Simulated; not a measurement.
# The self-interstitial Zn_i (4-fold void) in ZnSe (F-43m) at charge −1, part 2 of 2

One charge state (−1) of a self-interstitial in ZnSe (F-43m), run in a cell of 54 host atoms with 1 Zn put in.

Plane-wave PAW DFT, r2SCAN; relaxation and single points of a defect supercell at fixed charge in a uniform background.

So far: The starting structure; Relaxation, r2SCAN.

### 3. Single point on the relaxed structure

Level of this step: plane-wave PAW DFT, r2SCAN; single point of a charged defect supercell on the structure relaxed with r2SCAN; PAW set soft_1.

The relaxed structure is kept and the sampling changed to a 2×2×2 shifted mesh. This run also reports how far each state near the gap is spread, and the spin density at the nuclei.

The sampling is now a 2×2×2 shifted mesh.

Contents of qm1_M1.point/input.yaml:

```yaml
crystal:
  checkpoint: "../qm1_M1.relax.run"
  host: checkpoint
total_charge: -1
basis:
  ecutwfc: 500
  xc_grid: 2
hamiltonian:
  xc: r2scan
  pseudopotentials: { kind: paw, paw: { folder: soft_1 } }
kpoints:
  mp_grid: { grid: [2, 2, 2], shift: [0.5, 0.5, 0.5] }
magnetization:
  spin_polarized: true
  initial_magnetization: 1
  spin_locking: { lock_magnetization: hard }
scf:
  occupations: { method: fermi_dirac, width: 0.01 }
  max_iter: 60
output:
  forces: true
  eigenvalues: true
  charged_corrections:
    epsilon: 7.48
    static_epsilon: 10.54
    defect_position: [0.166667, 0.833333, 0.833333]
  eigenstates: { localisation: true }
  populations: true
  efg: {}
checkpoint:
  read: "../qm1_M1.relax.run"
  write: "../qm1_M1.point.run"
  compress: false
  write_wavefunctions: false
  write_every: 100000
```

Launch:

```sh
$ dft run input.yaml --threads 5 --pin off --max-ram 37683MiB --backend cuda --events-out ev --progress --plain --runs-dir out
```

Numbers of over 12 decimals in the logs are rounded to 6 here.

The program printed:

```text
[...]
crystal.checkpoint: the structure is that of <dir>, a `relax` run, at its step 6: its result, under r2scan at a charge of -1 e; 55 atoms read, 0 with a starting moment; crystal.structure_sha256 for this input is
[...]
concurrent solve slots: 4 of 5 are kept, ahead of what memory takes: no pass of the eigensolver takes more rounds on 4
[...]
GPU FFT provider: cuFFT
GPU libraries: cuBLAS 13.8.2, cuFFT 12.4.0, cuSOLVER 12.3.4
Crystal: 55 atoms, lattice volume = 1227.092 Å³
Basis set: ecut = 500 eV, 30923 PW (Γ), exchange–correlation on 180×180×180 points (8 copies of the dense FFT grid, shifted against one another)
Bands: 462, of which v1, the nominal top of the filled ones, is band 385 counted from 1 (384 counted from 0)
Symmetry: 1 space group operations
[...]
k-points: 4 of 8 (time reversal used)
[...]
Stability of the state it starts from, as read at its close in the collinear treatment: not read, because the mixer in use, unlike msr1, does not test its closes by its own steps (another_mixer); its run was given moments
Starting moments: Σ|m| = 1 μB on 55 of 55 sites; this step starts from the density that it was given
[...]
GPU buffer pool allocated for 729000 grid points (all kernels)
[...]
SCF iter   1: F=—  HF=-241061.444292 eV  |F-HF|=—  |Δ(HF+E_count)|=         —  Δρ=1.19e-3 (↑1.19e-3 ↓1.07e-3)  dr2=1.25e-1  dr2_τ=4.09e-4  dr2_m=8.24e-4  M=1.000 μB ∫|m|=1.057 μB  β_m=1.20  ethr=1.54e-5  ⟨swp⟩=6.2  Hψ=20155  notcnv=0
[...]
spin=Collinear: Kerker preconditioning applied to the charge; magnetization (m = ρ↑ − ρ↓) channel mixes plain (no charge-response kernel on spin).
SCF iter   2: F=—  HF=-241061.439906 eV  |F-HF|=—  |Δ(HF+E_count)|=   4.39e-3  Δρ=8.60e-4 (↑8.60e-4 ↓8.54e-4)  dr2=8.61e-2  dr2_τ=4.88e-5  dr2_m=6.78e-5  M=1.000 μB ∫|m|=1.044 μB  β_m=1.20  ethr=1.54e-5  ⟨swp⟩=2.1  Hψ=4326  notcnv=0  κ⁻¹=1.0e0(r=1)
[...]
SCF iter  19: F=-241061.424895 eV  HF=-241061.424895 eV  |F-HF|=1.56e-8  |Δ(HF+E_count)|=   3.44e-8  Δρ=6.74e-7 (↑6.17e-7 ↓6.74e-7)  dr2=2.43e-8  dr2_τ=6.56e-11  dr2_m=6.72e-10  M=1.000 μB ∫|m|=1.043 μB  ethr=8.62e-12  ⟨swp⟩=3.1  Hψ=10163  notcnv=0
SCF 1 converged in 19 iterations: F = -241061.424895 eV  dr2 = 2.43e-8
[...]
this state was not tested for a lower state beside it, because the mixer in use, unlike msr1, does not test its closes by its own steps (another_mixer; see scf.mixing.algorithm and scf.lower_state_search)
SCF converged after 19 iterations
Magnetization: 1.0000 μB (385.0000 up, 384.0000 down)
Absolute magnetization: 1.0461 μB (∫|ρ↑−ρ↓|, with the PAW one-centre terms)
[...]
Per-site moments (μB) at R_I (Å): [(0.010307, 1.007747), (0.00791977, 1.007747), (0.00891416, 1.009517), [... 52 left out ...]
Free energy (F): -241061.424895 eV
[...]
Internal energy: -241061.417970 eV  (E = F + TS)
E sigma→0 (E₀):  -241061.421432 eV
Entropy (-TS):   -0.006925 eV (-0.126 meV/atom)
Fermi energy:    9.256183 (↑ 9.608212, ↓ 8.795224) eV
[...]
--- Forces (eV/Å), atoms counted from 1 ---
  atom   1  Zn    -0.07320110    -0.04140005    -0.04365365
  atom   2  Se     0.06987543     0.06059291     0.06119995
  [... 2 atoms left out ...]
  atom   5  Zn    -0.03325573     0.07134840    -0.03538072
  atom   6  Se     0.25326815    -0.24894056     0.26127117
  [... 6 atoms left out ...]
  atom  13  Zn    -0.03248668    -0.03259162     0.07386365
  atom  14  Se     0.25314708     0.24855276    -0.24483625
  [... 3 atoms left out ...]
  atom  18  Se    -0.12068564    -0.11973445    -0.11898797
  [... 4 atoms left out ...]
  atom  23  Zn    -0.04268198    -0.04175410    -0.07030177
  [... 7 atoms left out ...]
  atom  31  Zn    -0.04352063    -0.07151366    -0.04126856
  [... 4 atoms left out ...]
  atom  36  Se    -0.24601051     0.25720447     0.25472510
  [... 18 atoms left out ...]
  atom  55  Zn    -0.06482646    -0.06277767    -0.06144482
  max |Σ_I F_I| component: 5.29e-4 eV/Å
--- PAW observables at the nuclei: V_zz in 10²¹ V/m², potentials from the cell's mean, atoms counted from 1 ---
  atom   1  Zn V_zz =    +0.602625   η = 0.8551   by run symmetry: allowed
            electrostatic potential = -3942.830519 V   contact ρ = 169881.508182 e/Å³   contact ρ_s (e/Å³): all electrons +1.463033, valence +1.477192
  [... 6 lines on atoms farther from the defect left out ...]
  atom   5  Zn V_zz =    +1.301533   η = 0.7734   by run symmetry: allowed
[...]
atom   6  Se V_zz =    +2.514404   η = 0.1569   by run symmetry: allowed
[...]
atom  13  Zn V_zz =    +1.317349   η = 0.7750   by run symmetry: allowed
[...]
atom  14  Se V_zz =    +2.449908   η = 0.1363   by run symmetry: allowed
[...]
atom  18  Se V_zz =    +4.301230   η = 0.0108   by run symmetry: allowed
[...]
atom  23  Zn V_zz =    +0.567347   η = 0.9694   by run symmetry: allowed
[...]
atom  31  Zn V_zz =    +0.595532   η = 0.8072   by run symmetry: allowed
[...]
atom  36  Se V_zz =    +2.531771   η = 0.1483   by run symmetry: allowed
[...]
atom  55  Zn V_zz =    +0.764303   η = 0.0357   by run symmetry: allowed
[...]
--- Charged-cell corrections in eV (Makov–Payne, q = -1.000 e, ε = 7.480 of the electrons, 10.540 with the ions) ---
[...]
E_corr1          = +0.259677  (monopole, q²α_M/2εL)
  F Makov-Payne    = n/a  (the rows are of the electrons' constant alone; dft place-levels tells what screens the charge)
[...]
--- Band table (eV; the first three rows and the last of 8) ---
[...]
[... further k-points left out ...]
--- Löwdin populations: 55 sites ---
  site symbol       q [e]    m [muB]
     0     Zn     10.7643     0.0224
     1     Se     17.1177     0.0093
  [... 2 atoms left out ...]
     4     Zn     10.7459     0.0277
     5     Se     17.0923     0.0117
  [... 6 atoms left out ...]
    12     Zn     10.7462     0.0278
    13     Se     17.0923     0.0120
  [... 3 atoms left out ...]
    17     Se     17.1173     0.0096
  [... 4 atoms left out ...]
    22     Zn     10.7635     0.0220
  [... 7 atoms left out ...]
    30     Zn     10.7646     0.0225
  [... 4 atoms left out ...]
    35     Se     17.0922     0.0118
  [... 18 atoms left out ...]
    54     Zn     11.5237     0.0216
  spilling = 0.007155 (of n_electrons = 769.000000)
```

Elapsed: 34 s, on 1 × NVIDIA H100 80GB HBM3 with 5 threads of AMD EPYC 7R13 (Zen 3), shared host; peak memory 3.8 GiB; 2.3 min of CPU time.

Under r2SCAN at a 2×2×2 shifted mesh the largest force component on this structure is 0.26 eV/Å, so it isn't at rest in these settings.

From eigenstates.tsv, first k-point; energies on the run's zero. The participation number counts the atoms that a state is spread over, of 55; bands count from 0.

| spin | band | energy (eV) | occupation | participation | largest share on | share |
| --- | --- | --- | --- | --- | --- | --- |
| down | 378 | 5.736 | 1.00 | 35.5 | Se48 | 0.05 |
| down | 379 | 5.931 | 1.00 | 42.7 | Se14 | 0.04 |
| down | 380 | 5.932 | 1.00 | 42.7 | Se36 | 0.04 |
| down | 381 | 6.347 | 1.00 | 41.1 | Se14 | 0.04 |
| down | 382 | 6.348 | 1.00 | 41.0 | Se36 | 0.04 |
| down | 383 | 8.142 | 1.00 | 9.9 | Zn55 | 0.25 |
| down | 384 | 8.904 | 0.00 | 50.1 | Zn55 | 0.03 |
| down | 385 | 9.543 | 0.00 | 48.6 | Zn17 | 0.04 |
| down | 386 | 9.664 | 0.00 | 46.7 | Zn17 | 0.05 |
| down | 387 | 9.738 | 0.00 | 22.8 | Zn1 | 0.09 |
| down | 388 | 9.742 | 0.00 | 23.1 | Zn23 | 0.12 |
| up | 381 | 6.340 | 1.00 | 41.1 | Se14 | 0.04 |
| up | 382 | 6.341 | 1.00 | 41.1 | Se36 | 0.04 |
| up | 383 | 8.110 | 1.00 | 10.0 | Zn55 | 0.25 |
| up | 384 | 8.855 | 1.00 | 50.0 | Zn55 | 0.03 |
| up | 385 | 9.487 | 1.00 | 48.3 | Zn17 | 0.04 |
| up | 386 | 9.610 | 0.46 | 46.4 | Zn17 | 0.05 |
| up | 387 | 9.705 | 0.00 | 22.8 | Zn1 | 0.09 |
| up | 388 | 9.711 | 0.00 | 23.0 | Zn23 | 0.12 |
| up | 389 | 9.848 | 0.00 | 47.7 | Zn19 | 0.04 |
| up | 390 | 9.941 | 0.00 | 38.9 | Zn21 | 0.06 |
| up | 391 | 9.942 | 0.00 | 38.9 | Zn37 | 0.05 |

Löwdin populations of the atoms near the centre, and their excess over far atoms of the same element, which can also hold differences between inequivalent host sites (the log counts sites from 0):

| atom | distance from the centre (Å) | electrons | excess |
| --- | --- | --- | --- |
| Zn55 | 0.24 | 11.524 | 0.794 |
| Se18 | 2.41 | 17.117 | 0.000 |
| Se6 | 2.69 | 17.092 | -0.025 |
| Se36 | 2.69 | 17.092 | -0.025 |
| Se14 | 2.69 | 17.092 | -0.025 |
| Zn1 | 2.80 | 10.764 | 0.035 |
| Zn23 | 2.80 | 10.763 | 0.034 |
| Zn31 | 2.80 | 10.765 | 0.035 |

The atoms' spheres hold 0.48 of the 1 μB, none over 0.02 μB.

Contact couplings A = (2/3) μ0 ge μB gN μN ρs / (2S h), for each element's most abundant magnetic isotope:

| atom | isotope | distance from the centre (Å) | contact spin density (e/Å³) | A (MHz) |
| --- | --- | --- | --- | --- |
| Se18 | 77Se | 2.41 | 2.53 | 320.5 |
| Se22 | 77Se | 4.69 | 1.98 | 251.6 |
| Se38 | 77Se | 4.68 | 1.98 | 250.9 |
| Se26 | 77Se | 4.69 | 1.98 | 250.7 |
| Se44 | 77Se | 7.35 | 1.91 | 242.5 |
| Se28 | 77Se | 7.35 | 1.91 | 242.0 |
| Se40 | 77Se | 7.35 | 1.91 | 241.9 |
| Se20 | 77Se | 7.33 | 1.74 | 221.1 |
| Se8 | 77Se | 4.72 | 1.74 | 220.2 |
| Se50 | 77Se | 4.72 | 1.73 | 219.9 |

From the caveats of place-levels on the r2SCAN run of this state at a 2×2×2 shifted mesh, each cut to its opening words:

- charge −1 (1 μB): how wide its charge is, is not read beside other atoms or cores, and a band state would take no correction
- charge −1 (1 μB): a band-filling correction moves a carrier to the host's band edge, which changes its energy by -1.322 eV
- charge −1 (1 μB): the host's ions (past the first shell or, of a walk that freed a part, those that it held) aren't shown at rest: they stand up to 0.200 Å off their sites, 4.17 [...]
- charge −1 (1 μB): its moments are held at its close (magnetization.spin_locking), by a field of 0.352 eV a Bohr magneton, and its energy and levels are of the state that this [...]
- charge −1 (1 μB): flagged: stability check not made

### 4. Results

```
charge                                                                 : −1
total moment                                                           : 1.00 μB, locked in the input
energy gained in the first finished relaxation of this state as set up : 0.83 eV, from the start as set up
largest displacement from the places given at the start                : 0.24 Å
neighbours of Zn55                                                     : Se 2.62, Se 2.62, Se 2.62, Se 2.65, Zn 2.67, Zn 2.67, Zn 2.67 Å
states at the filling edge                                             : filled in part
```

At charge −1 the cell relaxes by 0.83 eV from its start (a figure that depends in part on that start) in its first finished relaxation; after the last one (r2SCAN) atoms stand up to 0.24 Å from the places given at the start. place-levels (r2SCAN) holds charge −1 at 1 μB, and puts (0/−1) at 1.86 eV (with band filling) (no change of the lowest state) above the valence top, with a gap of 1.86 eV. The energy fell by 0.831 eV from the randomly displaced start; against the sites as typed, Se14 ends farthest off, by 0.24 Å, once the mean shift is taken out. Against a neutral run at the same places, place-levels reads the difference in charge as wide (3.78 Å where it is widest against the cell, wide from 1.70 Å); the carrier so read can be that of either run. Under r2SCAN at a 2×2×2 shifted mesh, some levels at the filling edge are filled in part, under a smearing of 0.01 eV. Under r2SCAN at a 2×2×2 shifted mesh, the place-levels run that reads this state adds a band-filling term of -1.32 eV, which it does where it finds carriers beyond a band edge of the host. Under r2SCAN the spin or a carrier reads as spread out; as far as it is, those hyperfine couplings shrink as the cell grows and aren't those of a centre alone. Limits: r2SCAN makes the gap too small and tends to spread out bound carriers; force components of up to 0.26 eV/Å remain in a run at the final settings.

[Logs are printed without paths, hosts, clocks, repeated set-up lines and the standing remarks that a program may print on its own settings, such as how far it seeks lower states.]

[Hosts, paths, dates, database ids (printed as entryN), source tags and the programs' standing remarks are cut or masked in the printed files.]

[A defect's name tells the site on which it was built; relaxed atoms can leave that site.]

[For some hosts the program warned that the k-mesh of the response run may be too coarse for force constants and the static dielectric constant; such warnings are not shown here.]
